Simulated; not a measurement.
# Lattice dynamics of CsYbCl3 (Pm-3m), part 3 of 3

Task: relax CsYbCl3 (Pm-3m), then find its harmonic phonons.

DFT PBEsol+U, scalar-relativistic, plane waves, PAW.

So far. Step 3 (Relaxing to small forces for the phonons): The forces vanish by symmetry and the pressure is 0.004 GPa, within the tolerances set. The cell now holds 31.06 Å³/atom. Step 4 (Modes at Γ): Before it was imposed, the acoustic sum rule was missed by 1.2e-4 eV/Å² and the charge sum rule by 0.019 e. Small misses are needed for a sound result but don't prove that mesh and cutoff are converged. The lowest optical mode is real, 35.7 cm⁻¹. The relaxed cell has a = 5.375 Å (conventional setting).

**5. Phonons on a q mesh**

Stability and thermal properties need the whole zone. Linear response on a 2×2×2 q mesh gives force constants as far as a supercell of that size would, and the tensors from the zone-centre run are typed in so that the long-range dipole term is interpolated apart.

Input file input.yaml:

```yaml
crystal:
  lattice:
    - [5.3753260302, 0.0, 0.0]
    - [0.0, 5.3753260302, 0.0]
    - [0.0, 0.0, 5.3753260302]
  atoms:
    - { symbol: Cs, position: [0.0, 0.0, 0.0] }
    - { symbol: Yb, position: [0.5, 0.5, 0.5] }
    - { symbol: Cl, position: [0.5, 0.5, 0.0] }
    - { symbol: Cl, position: [0.5, 0.0, 0.5] }
    - { symbol: Cl, position: [0.0, 0.5, 0.5] }
kpoints:
  mp_grid: { grid: [4, 4, 4] }
hamiltonian:
  xc: pbesol
  hubbard: { sites: [{ species: Yb, l: f, u_eff: 6.0 }] }
scf:
  occupations: { method: fixed }
  convergence: { dr2_threshold: 1.0e-10 }
output:
  eigenvalues: true
phonons:
  method: dfpt
  qmesh: [2, 2, 2]
  temperatures: { t_max: 1000, t_step: 50 }
  qpath:
    path:
      - [[0.0, 0.0, 0.0], [0.0, 0.5, 0.0], [0.5, 0.5, 0.0], [0.0, 0.0, 0.0], [0.5, 0.5, 0.5], [0.0, 0.5, 0.0]]
      - [[0.5, 0.5, 0.5], [0.5, 0.5, 0.0]]
    npoints: 10
  non_analytic_term:
    high_frequency_dielectric_tensor: [[3.014, 0.0, 0.0], [0.0, 3.014, 0.0], [0.0, 0.0, 3.014]]
    born_effective_charges:
      - { species: Cs, tensor: [[1.3433, 0.0, 0.0], [0.0, 1.3433, 0.0], [0.0, 0.0, 1.3433]] }
      - { species: Yb, tensor: [[2.4554, 0.0, 0.0], [0.0, 2.4554, 0.0], [0.0, 0.0, 2.4554]] }
      - { species: Cl, tensor: [[-0.9166, 0.0, 0.0], [0.0, -0.9166, 0.0], [0.0, 0.0, -1.9655]] }
      - { species: Cl, tensor: [[-0.9166, 0.0, 0.0], [0.0, -1.9655, 0.0], [0.0, 0.0, -0.9166]] }
      - { species: Cl, tensor: [[-1.9655, 0.0, 0.0], [0.0, -0.9166, 0.0], [0.0, 0.0, -0.9166]] }
    source: "zone-centre run at this cell"
```

On the command line:

```console
$ dft run input.yaml --threads 8 --pin off --max-ram 14336MiB --backend cpu --events-out ev --progress --plain --runs-dir out
```

Numbers of over 12 decimals in the logs are rounded to 6 here.

The program printed:

```text
[...]
Crystal: 5 atoms, lattice volume = 155.315 Å³
Basis set: ecut = 420 eV, 2969 PW (Γ), exchange–correlation on 72×72×72 points (8 copies of the dense FFT grid, shifted against one another)
Bands: 33, of which v1, the nominal top of the filled ones, is band 27 counted from 1 (26 counted from 0)
Symmetry: 48 space group operations
k-points: 10 of 64
[...]
SCF iter   1: F=—  HF=-22457.016523 eV  |F-HF|=—  |Δ(HF+E_count)|=         —  Δρ=4.07e-2  dr2=3.50e0  ethr=3.10e-3  ⟨swp⟩=5.9  Hψ=1141  notcnv=0  defer=31
[...]
SCF iter  12: F=-22455.637090 eV  HF=-22455.637090 eV  |F-HF|=1.09e-11  |Δ(HF+E_count)|=  1.02e-10  Δρ=7.02e-8  dr2=1.30e-11  ethr=1.00e-12  ⟨swp⟩=16.6  Hψ=2763  notcnv=0
SCF 1 converged in 12 iterations: F = -22455.637090 eV  dr2 = 1.30e-11
[...]
SCF converged after 12 iterations
Free energy (F): -22455.637090 eV
[...]
Internal energy: -22455.637090 eV  (E = F + TS)
E sigma→0 (E₀):  -22455.637090 eV
Fermi energy:    5.240840 eV
[...]
--- Band table (eV; the first three rows and the last of 10) ---
  k-point 0: bands = [... 23 lower, 5.0878, 5.2408, 5.2408, 5.2408, 8.3157, 8.7887, 8.7887, 8.7887, ... 2 higher]
  k-point 1: bands = [... 23 lower, 5.0873, 5.1293, 5.2103, 5.2103, 8.9499, 9.0454, 9.4843, 9.4843, ... 2 higher]
  k-point 2: bands = [... 23 lower, 5.0705, 5.0871, 5.1958, 5.1958, 9.1604, 10.1010, 10.1076, 10.5608, ... 2 higher]
  k-point 9: bands = [... 23 lower, 4.9807, 4.9885, 4.9885, 4.9885, 9.9487, 9.9487, 9.9487, 10.5384, ... 2 higher]
Occupation matrices written to <dir>
[...]
ASR residual: 1.120e-4 → 0.000e0 eV/Å²; symmetrization residual: 3.235e-8 eV/Å²
  ASR residual per site (eV/Å²): 1.07e-5 1.12e-4 3.88e-5 3.88e-5 3.88e-5
[...]
--- Phonons (arbitrary-q DFPT): 4 irreducible q on the 2×2×2 mesh ---
  q = [0.0000, 0.0000, 0.0000] (star 1, of the zone-centre solve; hermiticity 1.03e-8, symmetrization 1.69e-11): -0.00 -0.00 0.00 35.71 35.71 35.71 57.86 57.86 57.86 74.73 74.73 74.73 235.18 235.18 235.18
  q = [0.0000, 0.0000, -0.5000] (star 3, 9 solved perturbations in 126 linear systems a pass and spin channel, the states on 18 of 64 k-point pairs; hermiticity 7.10e-9, symmetrization 3.32e-11): 29.89 29.89 32.86 32.86 50.61 64.20 70.33 70.33 71.98 71.98 84.91 124.71 234.57 234.57 259.94
[...]
sum rule: each row above includes the acoustic sum rule's correction from the zone centre's row sums; it moved no ω² by more than (0.55 cm⁻¹)²
  mesh force constants: q→R imaginary residual 4.47e-18; ASR residual 1.120e-4 → 0.000e0 eV/Å²; symmetrization residual 1.066e-14 eV/Å²
  interpolated dispersion: 63 rows × 15 modes
  density of states and harmonic sums: on the 12×12×12 q-mesh, interpolated from the force constants of a 2×2×2 supercell (with the dipole–dipole term of supplied tensors)
  largest difference from the sums on the solved wave vectors: F 2.52e-1 eV, S 3.28e-4 and C_V 7.58e-5 eV/K
  zero-point energy: 0.091774 eV/cell   skipped modes (ω ≤ 0): 36, of them read as no rigid motion or as one in doubt: 33 (2.431e-1 modes/cell left out, lowest -30.08 cm⁻¹)   left out of the sums: 1.63e-2 of the cell's modes: C_V's classical limit lies that fraction below 3 k_B per atom; for a crystal, a wire or a layer, F and S can be off by more, and a phonons.interpolated_qmesh denser along its periods is the remedy for the sampling
```

The job ended after 40 s (8 threads of Intel Xeon Platinum 8559C (Emerald Rapids), shared host; peak memory 2.5 GiB; 4.2 min of CPU time).

Numbers from this step:

```yaml
sum_rule_residual_before_enforcement: 1.12e-4 eV/Å²
lowest_frequency_on_the_path: -30.08 cm⁻¹
highest_frequency_on_the_path_or_at_a_solved_wavevector: 276.3 cm⁻¹
lowest_mode_on_the_q_mesh_acoustic_modes_at_gamma_apart: -30.08 cm⁻¹
```

Frequencies (cm⁻¹) solved at each irreducible wavevector; negative means imaginary. Frequencies by wavevector, by row:

```csv
q in reciprocal lattice units,star,mode 1,mode 2,mode 3,mode 4,mode 13,mode 14,mode 15
0 0 0,1,0,0,0,35.7,235.2,235.2,235.2
0 0 -0.5,3,29.9,29.9,32.9,32.9,234.6,234.6,259.9
0 -0.5 -0.5,3,-27.3,29.9,34.1,34.1,230.4,233.9,269.7
-0.5 -0.5 -0.5,1,-30.1,-30.1,-30.1,34.1,229.8,229.8,276.3
```

Interpolated from a 2×2×2 q mesh, with the LO-TO term (at Γ the limit along the path; where Γ stands inside the path, tables give the limit on arrival). Phonon branches along the path, in cm⁻¹:

```csv
point,branch 1,branch 2,branch 3,branch 4,branch 12,branch 13,branch 14,branch 15
Γ,0,0,0,36,110,235,235,264
halfway,20,20,35,35,114,235,235,262
X,30,30,33,33,125,235,235,260
halfway,30,30,32,41,122,232,234,266
M,-27,30,34,34,114,230,234,270
halfway,27,33,38,38,115,232,235,265
Γ,0,0,0,36,110,235,235,264
halfway,33,33,36,40,114,232,232,268
R,-30,-30,-30,34,111,230,230,276
halfway,26,29,33,37,120,231,232,270
X,30,30,33,33,125,235,235,260
jump to R,-30,-30,-30,34,111,230,230,276
halfway,-29,28,28,32,114,230,232,273
M,-27,30,34,34,114,230,234,270
```

Tetrahedra on a 12×12×12 mesh, mean over bins of 5 cm-1. Interpolated from a 2×2×2 q mesh. Table of phonon density of states by wavenumber; read off at these points:

wavenumber (cm⁻¹), phonon density of states (1/cm⁻¹/cell) and a bar:
```
      -32      0.000 
      -22      0.013 #
      -12      0.007 #
       -2      0.008 #
       12      0.014 #
       22      0.038 ###
       32      0.297 #######################
       42      0.130 ##########
       52      0.072 #####
       62      0.113 #########
       72      0.119 #########
       78      0.131 ##########
       88      0.098 ########
       98      0.088 #######
      108      0.053 ####
      118      0.112 #########
      128      0.000 
      138      0.000 
      148      0.000 
      158      0.000 
      172      0.000 
      182      0.000 
      192      0.000 
      202      0.000 
      212      0.000 
      222      0.000 
      232      0.393 ##############################
      248      0.000 
      258      0.000 
      268      0.093 #######
      278      0.002
```

The partial phonon density of states has structure finer than the step of the table below, so its rows give means over 10 cm⁻¹, whole bins alone (the curve runs from -38.1 to 294 cm⁻¹). Peaks (cm⁻¹: height): Cl 45.5: 0.0993, 72.7: 0.104, 233.6: 0.252, 267.1: 0.0848; Cs 33.0: 0.243; Yb 41.3: 0.0330, 70.6: 0.0435, 87.3: 0.0384, 116.6: 0.0439, 233.6: 0.0201.

Phonopy on the run's constants, 11x11x11 mesh, Gaussian sigma 2.4 cm-1. Interpolated from a 2×2×2 q mesh. The partial phonon density of states by wavenumber; means over each step; values in 1/cm⁻¹/cell:

| wavenumber (cm⁻¹) | Cl | Cs | Yb |
| --- | --- | --- | --- |
| -30 | 0.00691 | 0 | 0 |
| -20 | 0.0134 | 2.4e-5 | 3.2e-6 |
| -10 | 0.00945 | 3.0e-5 | 2.7e-6 |
| 0 | 2.5e-4 | 1.1e-4 | 1.4e-4 |
| 10 | 0.00804 | 8.9e-4 | 9.4e-4 |
| 20 | 0.0139 | 0.0123 | 0.00410 |
| 30 | 0.0370 | 0.171 | 0.00889 |
| 40 | 0.0565 | 0.0939 | 0.0271 |
| 50 | 0.0634 | 0.0132 | 0.0194 |
| 60 | 0.0747 | 0.00154 | 0.0168 |
| 70 | 0.0853 | 8.5e-4 | 0.0341 |
| 80 | 0.0752 | 0.00113 | 0.0322 |
| 90 | 0.0575 | 0.00118 | 0.0371 |
| 100 | 0.0453 | 0.00104 | 0.0341 |
| 110 | 0.0344 | 0.00146 | 0.0341 |
| 120 | 0.0348 | 0.00129 | 0.0322 |
| 130 | 0.00123 | 3.2e-5 | 0.00175 |
| 140 | 0 | 0 | 0 |
| 150 | 0 | 0 | 0 |
| 160 | 0 | 0 | 0 |
| 170 | 0 | 0 | 0 |
| 180 | 0 | 0 | 0 |
| 190 | 0 | 0 | 0 |
| 200 | 0 | 0 | 0 |
| 210 | 0 | 0 | 0 |
| 220 | 8.1e-4 | 0 | 1.7e-5 |
| 230 | 0.143 | 0 | 0.00920 |
| 240 | 0.0428 | 0 | 0.00400 |
| 250 | 8.3e-5 | 2.5e-7 | 3.1e-6 |
| 260 | 0.0311 | 9.8e-5 | 0.00178 |
| 270 | 0.0602 | 8.5e-5 | 0.00213 |
| 280 | 0.00421 | 0 | 5.6e-5 |

Symmetry leaves 4 wavevectors to solve. The lowest mode among them, the acoustic zeros apart, lies at q = (-0.5, -0.5, -0.5) and is imaginary, 30.1i cm⁻¹, so the energy falls along it.

**6. What came out**

* space group after relaxation (within 0.01 Å): Pm-3m
* volume per atom: 31.1 Å³
* gap on the k-mesh: 3.07 eV
* highest optical mode at the zone centre (no LO-TO term): 235 cm⁻¹
* top of the zone-centre spectrum with the field: 264 cm⁻¹
* lowest optical zone-centre mode: 35.7 cm⁻¹
* mean high-frequency dielectric constant: 3.01
* mean static dielectric constant: 13.6
* largest Born charge (third of the trace): 2.46 e
* lowest mode on the q mesh (acoustic modes at Γ apart): -30.1 cm⁻¹
* highest frequency on the path or at a solved wavevector: 276 cm⁻¹
* imaginary modes on the 2×2×2 q mesh: yes

In words: Modes are clearly imaginary (beyond 10i cm⁻¹) at 2 of the 4 irreducible wavevectors, most at q = (-0.5, -0.5, -0.5) (30.1i cm⁻¹), so this structure is not a minimum of the energy. Without the field, the optical modes at Γ span 36 to 235 cm⁻¹. The highest mode in this list at Γ, 235.2 cm⁻¹, is mostly motion of Cl (89 % of the kinetic energy). With the macroscopic field of the longitudinal modes the top of the zone-centre spectrum lies at 264 cm⁻¹, against 235 cm⁻¹ without it. Lattice motion raises the mean dielectric constant from 3.014 to 13.58. The strongest infrared line is at 235 cm⁻¹. Spin-orbit coupling is left out, which can matter for the heavy elements here. These are harmonic frequencies at zero temperature: anharmonic shifts, linewidths and thermal expansion are left out.

[Logs are printed without paths, hosts, clocks, repeated set-up lines and the standing remarks that a program may print on its own settings, such as how far it seeks lower states.]

[Hosts, paths, dates, database ids (printed as entryN), source tags and the programs' standing remarks are cut or masked in the printed files.]
